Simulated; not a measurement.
**SiC (P6_3mc): Li_Si, q = 0**

How does the lattice of SiC (P6_3mc) respond to Li_Si at charge 0, and which states lie at the filling edge? The model is a cell of 108 host atoms with 1 Si taken out and 1 Li put in.

Main program and level: unnamed code; plane-wave PAW DFT, r2SCAN; relaxation and single points of a defect supercell.

### 1. The starting structure

The cell holds 108 atoms: 53 Si, 54 C and 1 Li. Its edges and angles: a = 9.236 Å, b = 9.236 Å, c = 15.108 Å, α = 90.0°, β = 90.0°, γ = 120.0°. It derives from SiC (space group P6_3mc). Nearest the centre at fractional (0.667, 0.667, 0.500): Li101 at 0.00 Å, C71 at 1.89 Å, C107 at 1.89 Å, C59 at 1.89 Å, C104 at 1.89 Å, Si77 at 3.08 Å, Si53 at 3.08 Å, Si5 at 3.08 Å.

The host's dielectric constants go in as inputs: (7.09, 7.09, 7.35) for the electrons alone, (10.43, 10.43, 10.95) with the ions, computed on the host (DFPT, PBEsol, on the r2SCAN cell), and a cell off the functional's own equilibrium shifts the ionic part.

The cell's shortest repeat is 9.2 Å.

The run is spin-polarised, with the moment locked to 1 μB.

### 2. Geometry, r2SCAN

Each atom starts 0.05 Å or so off its site in a random direction: a symmetric start keeps its symmetry, and would miss off-centre moves and Jahn–Teller distortions. Forces are taken at one point at (¼, ¼, ¼). The electron count is odd, so at least one spin is unpaired; this run locks the moment at 1 μB.

The input, q0_M1.relax/input.yaml:

```yaml
crystal:
  lattice:
    - [9.23599493, 0.0, 0.0]
    - [-4.61799746, 7.99860624, 0.0]
    - [0.0, 0.0, 15.1078644]
  atoms:
    - { symbol: Si, position: [0.11111111, 0.22222222, 0.8329854] }
    - { symbol: Si, position: [0.22222222, 0.11111111, 0.3329854] }
[... 2 atom lines left out ...]
    - { symbol: Si, position: [0.0, 0.0, 0.49972248] }
[... 2 atom lines left out ...]
    - { symbol: C, position: [0.0, 0.0, 0.37436694] }
[... 2 atom lines left out ...]
    - { symbol: C, position: [0.22222222, 0.11111111, 0.54152848] }
[... 2 atom lines left out ...]
    - { symbol: Si, position: [0.22222222, 0.44444444, 0.3329854] }
    - { symbol: Si, position: [0.22222222, 0.44444444, 0.66650102] }
[... 7 atom lines left out ...]
    - { symbol: C, position: [0.22222222, 0.44444444, 0.54152848] }
[... 5 atom lines left out ...]
    - { symbol: Si, position: [0.0, 0.66666667, 0.49972248] }
[... 2 atom lines left out ...]
    - { symbol: C, position: [0.0, 0.66666667, 0.37436694] }
    - { symbol: C, position: [0.11111111, 0.88888889, 0.70799668] }
[... 1 atom line left out ...]
    - { symbol: C, position: [0.22222222, 0.77777778, 0.54152848] }
[... 5 atom lines left out ...]
    - { symbol: Si, position: [0.33333333, 0.0, 0.49972248] }
[... 3 atom lines left out ...]
    - { symbol: C, position: [0.44444444, 0.22222222, 0.70799668] }
[... 1 atom line left out ...]
    - { symbol: C, position: [0.55555556, 0.11111111, 0.54152848] }
[... 2 atom lines left out ...]
    - { symbol: Si, position: [0.55555556, 0.44444444, 0.3329854] }
    - { symbol: Si, position: [0.55555556, 0.44444444, 0.66650102] }
[... 1 atom line left out ...]
    - { symbol: Si, position: [0.33333333, 0.33333333, 0.49972248] }
[... 2 atom lines left out ...]
    - { symbol: C, position: [0.33333333, 0.33333333, 0.37436694] }
    - { symbol: C, position: [0.44444444, 0.55555556, 0.70799668] }
    - { symbol: C, position: [0.55555556, 0.44444444, 0.20799668] }
    - { symbol: C, position: [0.55555556, 0.44444444, 0.54152848] }
[... 2 atom lines left out ...]
    - { symbol: Si, position: [0.55555556, 0.77777778, 0.3329854] }
    - { symbol: Si, position: [0.55555556, 0.77777778, 0.66650102] }
[... 1 atom line left out ...]
    - { symbol: Si, position: [0.33333333, 0.66666667, 0.49972248] }
[... 2 atom lines left out ...]
    - { symbol: C, position: [0.33333333, 0.66666667, 0.37436694] }
    - { symbol: C, position: [0.44444444, 0.88888889, 0.70799668] }
    - { symbol: C, position: [0.55555556, 0.77777778, 0.20799668] }
    - { symbol: C, position: [0.55555556, 0.77777778, 0.54152848] }
[... 2 atom lines left out ...]
    - { symbol: Si, position: [0.88888889, 0.11111111, 0.3329854] }
    - { symbol: Si, position: [0.88888889, 0.11111111, 0.66650102] }
[... 1 atom line left out ...]
    - { symbol: Si, position: [0.66666667, 0.0, 0.49972248] }
[... 2 atom lines left out ...]
    - { symbol: C, position: [0.66666667, 0.0, 0.37436694] }
[... 2 atom lines left out ...]
    - { symbol: C, position: [0.88888889, 0.11111111, 0.54152848] }
[... 2 atom lines left out ...]
    - { symbol: Si, position: [0.88888889, 0.44444444, 0.3329854] }
    - { symbol: Si, position: [0.88888889, 0.44444444, 0.66650102] }
[... 1 atom line left out ...]
    - { symbol: Si, position: [0.66666667, 0.33333333, 0.49972248] }
[... 2 atom lines left out ...]
    - { symbol: C, position: [0.66666667, 0.33333333, 0.37436694] }
    - { symbol: C, position: [0.77777778, 0.55555556, 0.70799668] }
[... 1 atom line left out ...]
    - { symbol: C, position: [0.88888889, 0.44444444, 0.54152848] }
[... 2 atom lines left out ...]
    - { symbol: Si, position: [0.88888889, 0.77777778, 0.3329854] }
    - { symbol: Si, position: [0.88888889, 0.77777778, 0.66650102] }
[... 1 atom line left out ...]
    - { symbol: Li, position: [0.66666667, 0.66666667, 0.49972248] }
[... 2 atom lines left out ...]
    - { symbol: C, position: [0.66666667, 0.66666667, 0.37436694] }
    - { symbol: C, position: [0.77777778, 0.88888889, 0.70799668] }
    - { symbol: C, position: [0.88888889, 0.77777778, 0.20799668] }
    - { symbol: C, position: [0.88888889, 0.77777778, 0.54152848] }
    - { symbol: C, position: [0.77777778, 0.88888889, 0.04152848] }
  host:
    repeats: [3, 3, 1]
    atoms:
      - { symbol: Si, position: [0.33333333, 0.66666667, 0.8329854] }
      - { symbol: Si, position: [0.66666667, 0.33333333, 0.3329854] }
      # ... 10 more atoms of the perfect host
basis:
  ecutwfc: 500
  xc_grid: 2
hamiltonian:
  xc: r2scan
  pseudopotentials: { kind: paw, paw: { folder: soft_1 } }
kpoints:
  mp_grid: { grid: [1, 1, 1], shift: [0.25, 0.25, 0.25] }
magnetization:
  spin_polarized: true
  initial_magnetization: 1
  spin_locking: { lock_magnetization: hard }
scf:
  occupations: { method: fixed }
  max_iter: 60
output:
  forces: true
  charged_corrections:
    epsilon: [7.09, 7.09, 7.35]
    static_epsilon: [10.43, 10.43, 10.95]
    defect_position: [0.666667, 0.666667, 0.499722]
relax:
  f_tol: 0.02
  max_steps: 80
  random_displacement: { amplitude: 0.05, seed: 144 }
checkpoint:
  write: "../q0_M1.relax.run"
  compress: false
  write_wavefunctions: true
  write_every: 100000
```

Started as:

```bash
$ dft run input.yaml --threads 4 --pin off --max-ram 15073MiB --backend cpu --events-out ev --progress --plain --runs-dir out
```

Numbers of over 12 decimals in the logs are rounded to 6 here.

What it wrote:

```text
[... repeated set-up lines and file paths are left out, and long positions are rounded to six places ...]
Warning: This run holds its total moment fixed (magnetization.spin_locking.lock_magnetization: hard) and mixes its density by anderson or broyden (scf.mixing.algorithm, typed or taken by auto). [...]
Engine: dft, aarch64-unknown-linux-gnu
Pseudopotentials: kind: paw
Pseudopotential: Si, paw, valence charge 4, recommended cutoff 500 eV (meta_gga), soft_1/Si.paw
Pseudopotential: C, paw, valence charge 4, recommended cutoff 500 eV (meta_gga), soft_1/C.paw
Pseudopotential: Li, paw, valence charge 3, recommended cutoff 500 eV (meta_gga), soft_1/Li.paw
Functional definition: r2SCAN
  parameter k0 = 0.174
  parameter k1 = 0.065
  parameter a1 = 4.9479
  exchange = r2scan_x(k0 = k0, k1 = k1, a1 = a1)
  correlation = r2scan_c
Crystal: 108 atoms, lattice volume = 1116.095 Å³
Basis set: ecut = 500 eV, 28399 PW (Γ), exchange–correlation on 144×144×240 points (8 copies of the dense FFT grid, shifted against one another)
Bands: 324, of which v1, the nominal top of the filled ones, is band 216 counted from 1 (215 counted from 0)
Symmetry: 1 space group operations
k-points: 1
Non-local potential: Si, projectors of the file, l = 0: 2, l = 1: 2, l = 2: 1
Non-local potential: C, projectors of the file, l = 0: 2, l = 1: 2, l = 2: 1
Non-local potential: Li, projectors of the file, l = 0: 3, l = 1: 2, l = 2: 1
PAW form: soft (Blöchl's): semilocal exchange-correlation on the pseudo side does not see the compensation charge
PAW frozen core: Si, regenerated for the run's functional (the file was generated under x = pbe(κ = 0.804, μ = 0.219515), c = pbe(β = 0.066725))
PAW frozen core: C, regenerated for the run's functional (the file was generated under x = pbe(κ = 0.804, μ = 0.219515), c = pbe(β = 0.066725))
PAW one-centre angular grid: Si, 302 points (default); XC on 160 Gauss nodes
PAW one-centre angular grid: C, 302 points (default); XC on 219 of its mesh's 2255 points in the sphere
PAW one-centre angular grid: Li, 302 points (default); XC on 295 of its mesh's 2161 points in the sphere
Initial density: superposition of atomic densities (chi_scale 0.1, normalization cell, long waves kept (reshape's long-wave potential 0.22 eV rms))
Starting moments: Σ|m| = 1 μB on 108 of 108 sites
Initial wavefunctions: pseudopotential atomic-orbital guess
Functional: x = r2scan, c = r2scan; τ floored in thin density (d = 2e-4 eV/Å³)
SCF iter   1: F=—  HF=-47764.380611 eV  |F-HF|=—  |Δ(HF+E_count)|=         —  Δρ=7.17e-2 (↑7.17e-2 ↓7.09e-2)  dr2=3.13e2  dr2_τ=7.29e0  dr2_m=1.14e-2  M=1.000 μB ∫|m|=1.003 μB  β_m=1.20  ethr=3.10e-3  ⟨swp⟩=5.0  Hψ=2206  notcnv=0  defer=210
preconditioner: auto → Resta (q_TF=auto, 2.328 Å⁻¹)  ε∞=3.9  [insulator: Δε(μ)=0.073 eV  Ē_g=13.634 eV  n_scr=244 (ndim 8)  ℏωp=23.0 eV  f_vac=0.000  ε∞_Penn≈3.9]
spin=Collinear: Resta preconditioning applied to the charge; magnetization (m = ρ↑ − ρ↓) channel mixes plain (no charge-response kernel on spin).
SCF iter   2: F=—  HF=-47707.466358 eV  |F-HF|=—  |Δ(HF+E_count)|=    5.69e1  Δρ=4.21e-2 (↑4.18e-2 ↓4.21e-2)  dr2=9.45e1  dr2_τ=4.78e-1  dr2_m=1.00e-1  M=1.000 μB ∫|m|=1.243 μB  β_m=1.20  ethr=3.10e-3  ⟨swp⟩=3.0  Hψ=1105  notcnv=0  defer=211  κ⁻¹=1.0e0(r=1)
SCF iter   3: F=—  HF=-47691.227010 eV  |F-HF|=—  |Δ(HF+E_count)|=    1.62e1  Δρ=2.03e-2 (↑2.03e-2 ↓2.02e-2)  dr2=1.77e1  dr2_τ=1.33e-1  dr2_m=1.24e-2  M=1.000 μB ∫|m|=1.445 μB  β_m=1.20  ethr=3.10e-3  ⟨swp⟩=3.0  Hψ=1090  notcnv=0  defer=213  κ⁻¹=2.0e-1(r=2)
SCF iter   4: F=—  HF=-47690.843366 eV  |F-HF|=—  |Δ(HF+E_count)|=   3.84e-1  Δρ=1.16e-2 (↑1.15e-2 ↓1.16e-2)  dr2=3.98e0  dr2_τ=4.22e-2  dr2_m=1.24e-2  M=1.000 μB ∫|m|=1.714 μB  β_m=1.20  ethr=3.10e-3  ⟨swp⟩=2.5  Hψ=827  notcnv=0  defer=212  κ⁻¹=3.7e-2(r=3)
SCF iter   5: F=—  HF=-47691.185104 eV  |F-HF|=—  |Δ(HF+E_count)|=   3.42e-1  Δρ=8.17e-3 (↑8.17e-3 ↓8.09e-3)  dr2=1.69e0  dr2_τ=1.33e-2  dr2_m=1.19e-2  M=1.000 μB ∫|m|=1.931 μB  β_m=1.20  ethr=9.23e-4  ⟨swp⟩=2.0  Hψ=558  notcnv=0  defer=212  κ⁻¹=5.7e-3(r=4)
SCF iter   6: F=—  HF=-47691.538260 eV  |F-HF|=—  |Δ(HF+E_count)|=   3.53e-1  Δρ=3.81e-3 (↑3.81e-3 ↓3.35e-3)  dr2=4.69e-1  dr2_τ=5.57e-3  dr2_m=1.62e-2  M=1.000 μB ∫|m|=2.540 μB  β_m=1.20  ethr=3.93e-4  ⟨swp⟩=3.0  Hψ=776  notcnv=0  defer=213  κ⁻¹=2.5e-3(r=5)
SCF iter   7: F=—  HF=-47691.614803 eV  |F-HF|=—  |Δ(HF+E_count)|=   7.65e-2  Δρ=2.48e-3 (↑2.48e-3 ↓1.27e-3)  dr2=2.33e-1  dr2_τ=1.49e-3  dr2_m=8.87e-3  M=1.000 μB ∫|m|=2.768 μB  β_m=1.20  ethr=1.09e-4  ⟨swp⟩=3.0  Hψ=897  notcnv=0  defer=213  κ⁻¹=3.6e-4(r=6)
SCF iter   8: F=—  HF=-47691.655966 eV  |F-HF|=—  |Δ(HF+E_count)|=   4.12e-2  Δρ=1.86e-3 (↑1.23e-3 ↓1.86e-3)  dr2=1.32e-1  dr2_τ=1.28e-3  dr2_m=9.18e-3  M=1.000 μB ∫|m|=2.789 μB  β_m=1.20  ethr=5.41e-5  ⟨swp⟩=3.0  Hψ=882  notcnv=0  defer=213  κ⁻¹=8.1e-5(r=7)
SCF iter   9: F=—  HF=-47691.671358 eV  |F-HF|=—  |Δ(HF+E_count)|=   1.54e-2  Δρ=1.53e-3 (↑1.04e-3 ↓1.53e-3)  dr2=1.01e-1  dr2_τ=7.68e-4  dr2_m=5.70e-3  M=1.000 μB ∫|m|=2.859 μB  β_m=1.20  ethr=3.05e-5  ⟨swp⟩=3.0  Hψ=783  notcnv=0  defer=213  κ⁻¹=2.6e-5(r=8)
SCF iter  10: F=—  HF=-47691.683079 eV  |F-HF|=—  |Δ(HF+E_count)|=   1.17e-2  Δρ=1.06e-3 (↑7.40e-4 ↓1.06e-3)  dr2=5.42e-2  dr2_τ=2.98e-4  dr2_m=1.71e-3  M=1.000 μB ∫|m|=2.920 μB  β_m=1.20  ethr=2.33e-5  ⟨swp⟩=3.0  Hψ=887  notcnv=0  defer=213  κ⁻¹=1.1e-5(r=8)
SCF iter  11: F=—  HF=-47691.684162 eV  |F-HF|=—  |Δ(HF+E_count)|=   1.08e-3  Δρ=4.38e-4 (↑3.87e-4 ↓4.38e-4)  dr2=9.38e-3  dr2_τ=3.55e-5  dr2_m=8.45e-5  M=1.000 μB ∫|m|=2.941 μB  β_m=1.20  ethr=1.26e-5  ⟨swp⟩=3.0  Hψ=997  notcnv=0  defer=213  κ⁻¹=3.2e-5(r=8)
SCF iter  12: F=—  HF=-47691.684517 eV  |F-HF|=—  |Δ(HF+E_count)|=   3.55e-4  Δρ=1.69e-4 (↑1.66e-4 ↓1.69e-4)  dr2=9.31e-4  dr2_τ=5.21e-6  dr2_m=2.53e-5  M=1.000 μB ∫|m|=2.941 μB  β_m=1.20  ethr=2.18e-6  ⟨swp⟩=2.5  Hψ=981  notcnv=0  defer=213  κ⁻¹=1.5e-4(r=8)
SCF iter  13: F=—  HF=-47691.684746 eV  |F-HF|=—  |Δ(HF+E_count)|=   2.29e-4  Δρ=8.14e-5 (↑7.76e-5 ↓8.14e-5)  dr2=2.03e-4  dr2_τ=1.40e-6  dr2_m=4.97e-6  M=1.000 μB ∫|m|=2.943 μB  β_m=1.20  ethr=2.16e-7  ⟨swp⟩=2.0  Hψ=878  notcnv=0  defer=213  κ⁻¹=1.1e-4(r=8)
SCF iter  14: F=—  HF=-47691.684801 eV  |F-HF|=—  |Δ(HF+E_count)|=   5.48e-5  Δρ=3.89e-5 (↑3.51e-5 ↓3.89e-5)  dr2=3.98e-5  dr2_τ=2.82e-7  dr2_m=1.16e-6  M=1.000 μB ∫|m|=2.943 μB  β_m=1.20  ethr=4.71e-8  ⟨swp⟩=2.0  Hψ=875  notcnv=0  defer=213  κ⁻¹=7.9e-5(r=8)
SCF iter  15: F=—  HF=-47691.684820 eV  |F-HF|=—  |Δ(HF+E_count)|=   1.90e-5  Δρ=1.67e-5 (↑1.51e-5 ↓1.67e-5)  dr2=7.08e-6  dr2_τ=5.82e-8  dr2_m=2.41e-7  M=1.000 μB ∫|m|=2.943 μB  β_m=1.20  ethr=2.32e-9  ⟨swp⟩=2.0  Hψ=1848  notcnv=0  κ⁻¹=1.4e-5(r=8)
SCF iter  16: F=-47691.684827 eV  HF=-47691.684825 eV  |F-HF|=1.18e-6  |Δ(HF+E_count)|=   5.67e-6  Δρ=7.53e-6 (↑7.53e-6 ↓7.50e-6)  dr2=1.52e-6  dr2_τ=1.38e-8  dr2_m=5.60e-8  M=1.000 μB ∫|m|=2.942 μB  ethr=1.64e-9  ⟨swp⟩=4.0  Hψ=1490  notcnv=0
SCF 1 converged in 16 iterations: F = -47691.684827 eV  dr2 = 1.52e-6
  greatest PAW one-centre occupation: 1.000 electrons in one spin orbital (limit 2), on the Li atom at site 100 (counted from 0), in its partial waves of l = 0
relax step   1: F+E_penalty+E_count = -47691.68482663 eV  Δ(F+E_penalty+E_count) = +0.000e0 eV  max|allowed force component| = 3.392e0 eV/Å  Δτ_max = 0.0000 Å  (16 SCF iters, dr2 threshold 1.00e-5 eV, accepted)
[... the SCF cycles and remarks between the steps are left out from here to the last step ...]
relax step   2: F+E_penalty+E_count = -47695.35441423 eV  Δ(F+E_penalty+E_count) = -3.670e0 eV  max|allowed force component| = 1.424e0 eV/Å  Δτ_max = 0.1636 Å  (9 SCF iters, dr2 threshold 1.00e-4 eV, accepted)
relax step   3: F+E_penalty+E_count = -47696.33611788 eV  Δ(F+E_penalty+E_count) = -9.817e-1 eV  max|allowed force component| = 6.127e-1 eV/Å  Δτ_max = 0.2000 Å  (9 SCF iters, dr2 threshold 1.00e-4 eV, accepted)
relax step   4: F+E_penalty+E_count = -47696.49304449 eV  Δ(F+E_penalty+E_count) = -1.569e-1 eV  max|allowed force component| = 2.106e-1 eV/Å  Δτ_max = 0.1142 Å  (8 SCF iters, dr2 threshold 6.61e-5 eV, accepted)
relax step   5: F+E_penalty+E_count = -47696.50340561 eV  Δ(F+E_penalty+E_count) = -1.036e-2 eV  max|allowed force component| = 8.203e-2 eV/Å  Δτ_max = 0.0402 Å  (8 SCF iters, dr2 threshold 5.24e-6 eV, accepted)
relax step   6: F+E_penalty+E_count = -47696.50449487 eV  Δ(F+E_penalty+E_count) = -1.089e-3 eV  max|allowed force component| = 9.780e-3 eV/Å  Δτ_max = 0.0180 Å  (8 SCF iters, dr2 threshold 7.95e-7 eV, accepted)
iter 1 solved again at ethr=4.05e-11 eV; its pass at ethr=3.10e-3 eV (dr2=1.75e-7 eV) is discarded
SCF iter   1: F=—  HF=-47696.504495 eV  |F-HF|=—  |Δ(HF+E_count)|=         —  Δρ=2.49e-6 (↑2.32e-6 ↓2.49e-6)  dr2=1.75e-7  dr2_τ=1.17e-9  dr2_m=3.18e-9  M=1.000 μB ∫|m|=2.992 μB  β_m=1.20  ethr=4.05e-11  ⟨swp⟩=1.0  Hψ=1460  notcnv=0  defer=204
SCF iter   2: F=-47696.504495 eV  HF=-47696.504495 eV  |F-HF|=2.56e-8  |Δ(HF+E_count)|=   3.46e-8  Δρ=1.77e-6 (↑1.72e-6 ↓1.77e-6)  dr2=9.70e-8  dr2_τ=4.88e-10  dr2_m=2.95e-10  M=1.000 μB ∫|m|=2.992 μB  ethr=2.32e-11  ⟨swp⟩=2.0  Hψ=1534  notcnv=0
SCF 7 converged in 2 iterations: F = -47696.504495 eV  dr2 = 9.70e-8
relax step   7: F+E_penalty+E_count = -47696.50449489 eV  Δ(F+E_penalty+E_count) = -2.031e-8 eV  max|allowed force component| = 9.766e-3 eV/Å  Δτ_max = 0.0000 Å  (2 SCF iters, accepted)
NSCF: frozen V_eff on 1 k-points
the band table was solved once a step of the walk had ended and its energy, with any forces and stress, was formed, with the checks that follow a solve (3465 applications of the Hamiltonian). They found nothing against the state; [...]
iter 1 solved again at ethr=2.25e-11 eV; its pass at ethr=3.10e-3 eV (dr2=9.68e-8 eV) is discarded
SCF iter   1: F=—  HF=-47696.504495 eV  |F-HF|=—  |Δ(HF+E_count)|=         —  Δρ=1.77e-6 (↑1.72e-6 ↓1.77e-6)  dr2=9.69e-8  dr2_τ=4.88e-10  dr2_m=2.92e-10  M=1.000 μB ∫|m|=2.992 μB  β_m=1.20  ethr=2.25e-11  ⟨swp⟩=1.0  Hψ=1800  notcnv=0
SCF iter   2: F=-47696.504495 eV  HF=-47696.504495 eV  |F-HF|=1.93e-8  |Δ(HF+E_count)|=   1.65e-8  Δρ=1.31e-6 (↑1.30e-6 ↓1.31e-6)  dr2=5.38e-8  dr2_τ=2.68e-10  dr2_m=2.77e-11  M=1.000 μB ∫|m|=2.992 μB  ethr=2.25e-11  ⟨swp⟩=3.0  Hψ=1326  notcnv=0
SCF 8 converged in 2 iterations: F = -47696.504495 eV  dr2 = 5.38e-8
NSCF: frozen V_eff on 1 k-points
the band table was solved once a step of the walk had ended and its energy, with any forces and stress, was formed, with the checks that follow a solve (2106 applications of the Hamiltonian). They found nothing against the state; [...]
SCF converged after 2 iterations
Stability not checked: this state was not tested for a lower state beside it, because the mixer in use, unlike msr1, does not test its closes by its own steps (another_mixer; see scf.mixing.algorithm and scf.lower_state_search)
Magnetization: 1.0000 μB (216.0000 up, 215.0000 down)
Absolute magnetization: 2.9994 μB (∫|ρ↑−ρ↓|, with the PAW one-centre terms)
Spin contamination: 0.8601 ħ² per cell (⟨S²⟩ above its minimum at these occupations)
Per-site moments (μB) at R_I (Å): [(2.248623080425681e-5, 0.776289), (-0.000343077, 0.775409), (0.000209856, 0.776989), [... 105 left out ...]
Free energy (F): -47696.504495 eV
Harris-Foulkes:  -47696.504495 eV  (|F-HF|=1.93e-8)
Internal energy: -47696.504495 eV  (E = F + TS)
E sigma→0 (E₀):  -47696.504495 eV
Fermi energy:    9.250975 (↑ 9.207899, ↓ 9.250975) eV
--- Per-component energies (eV) ---
  E_band       = 1238.086767
  E_kinetic    = 7182.243209
  E_local      = -5294.028588  (includes V_loc(G=0)·N_el)
  E_nonlocal   = 2343.240318
  E_hartree    = 1778.598150
  E_xc         = -5432.422562
  E_vxc        = -6320.770437  (∫ρ·V_xc dr)
  E_paw        = -32981.175317  (= ΣΔE_a)
  E_vpaw       = -524.227540  (= ΣTr[D̂ρ^β])
  E_aug_tail   = 0.000917  (compensation charges beyond the density's cutoff)
  E_vtau       = 294.432233  (kinetic-family band-sum trace: ∫τ·v_τ [+ j·A + Jᵃ·Aᵃ] dr)
  E_ewald      = -15287.571878
  E_core_change = -5.388744  (= ΣΔE_core)
  E_smearing   = -0.000000  (= −TS)
  E_closure    = 0.000000  (closes the sum)
  Σ components = -47696.504495   (vs F -47696.504495, Δ=0.00e0)
--- Forces (eV/Å), atoms counted from 1 ---
  atom   1  Si     0.00154016     0.00284282    -0.00336126
  atom   2  Si     0.00089408     0.00451945     0.00112437
  [... 2 atoms left out ...]
  atom   5  Si     0.00496225    -0.00048827     0.00644809
  [... 23 atoms left out ...]
  atom  29  Si    -0.00518619    -0.00002347     0.00403824
  [... 23 atoms left out ...]
  atom  53  Si    -0.00377057     0.00711032    -0.00154070
  [... 5 atoms left out ...]
  atom  59  C      0.00227358    -0.00663967    -0.00180218
  [... 5 atoms left out ...]
  atom  65  Si     0.00401242     0.00069125     0.00211695
  [... 5 atoms left out ...]
  atom  71  C      0.00206467    -0.00942168     0.00097465
  [... 5 atoms left out ...]
  atom  77  Si    -0.00247325     0.00245766     0.00566164
  [... 23 atoms left out ...]
  atom 101  Li    -0.00637309     0.00796842    -0.00490892
  [... 2 atoms left out ...]
  atom 104  C     -0.00292508    -0.00788989    -0.00775122
  [... 2 atoms left out ...]
  atom 107  C     -0.00017045    -0.00971050     0.00135541
  [... 1 atom left out ...]
  max |Σ_I F_I| component: 5.80e-2 eV/Å
--- Band table (eV) ---
  k-point 0 ↑: bands = ["-36.1042", "-6.5537", "-6.2679", "-6.0910", [... 316 left out ...] "18.0130", "18.0562", "18.0791", "18.1175"]
  k-point 0 ↓: bands = ["-36.1007", "-6.5474", "-6.2697", "-6.0839", [... 316 left out ...] "18.0235", "18.0567", "18.0917", "18.1232"]
--- Relaxed structure (7 steps of the walk, 7 accepted, 0 SCFs on fresh bases) ---
  F+E_penalty+E_count = -47696.50449489 eV   max|allowed force component| = 9.766e-3 eV/Å
  atoms:
    - { symbol: Si, position: [0.112102, 0.222077, 0.832695] }
    - { symbol: Si, position: [0.222140, 0.111186, 0.332525] }
    [... 2 atoms left out ...]
    - { symbol: Si, position: [-0.001199, -0.001606, 0.499681] }
    [... 23 atoms left out ...]
    - { symbol: Si, position: [-0.001800, 0.667758, 0.499199] }
    [... 23 atoms left out ...]
    - { symbol: Si, position: [0.329503, 0.331136, 0.498901] }
    [... 5 atoms left out ...]
    - { symbol: C, position: [0.540391, 0.415935, 0.546237] }
    [... 5 atoms left out ...]
    - { symbol: Si, position: [0.332995, 0.665963, 0.498861] }
    [... 5 atoms left out ...]
    - { symbol: C, position: [0.545681, 0.788651, 0.545378] }
    [... 5 atoms left out ...]
    - { symbol: Si, position: [0.668598, 0.000865, 0.499112] }
    [... 23 atoms left out ...]
    - { symbol: Li, position: [0.665213, 0.659758, 0.500844] }
    [... 2 atoms left out ...]
    - { symbol: C, position: [0.666964, 0.667057, 0.361110] }
    [... 2 atoms left out ...]
    - { symbol: C, position: [0.905002, 0.787053, 0.543809] }
    [... 1 atom left out ...]
```

The job ended after 9.6 min (4 threads of Arm Neoverse V1, shared host; peak memory 5.3 GiB).

[end of part 1 of 2]

[Logs are printed without paths, hosts, clocks, repeated set-up lines and the standing remarks that a program may print on its own settings, such as how far it seeks lower states.]

[Hosts, paths, dates, database ids (printed as entryN), source tags and the programs' standing remarks are cut or masked in the printed files.]

[A defect's name tells the site on which it was built; relaxed atoms can leave that site.]

[For some hosts the program warned that the k-mesh of the response run may be too coarse for force constants and the static dielectric constant; such warnings are not shown here.]
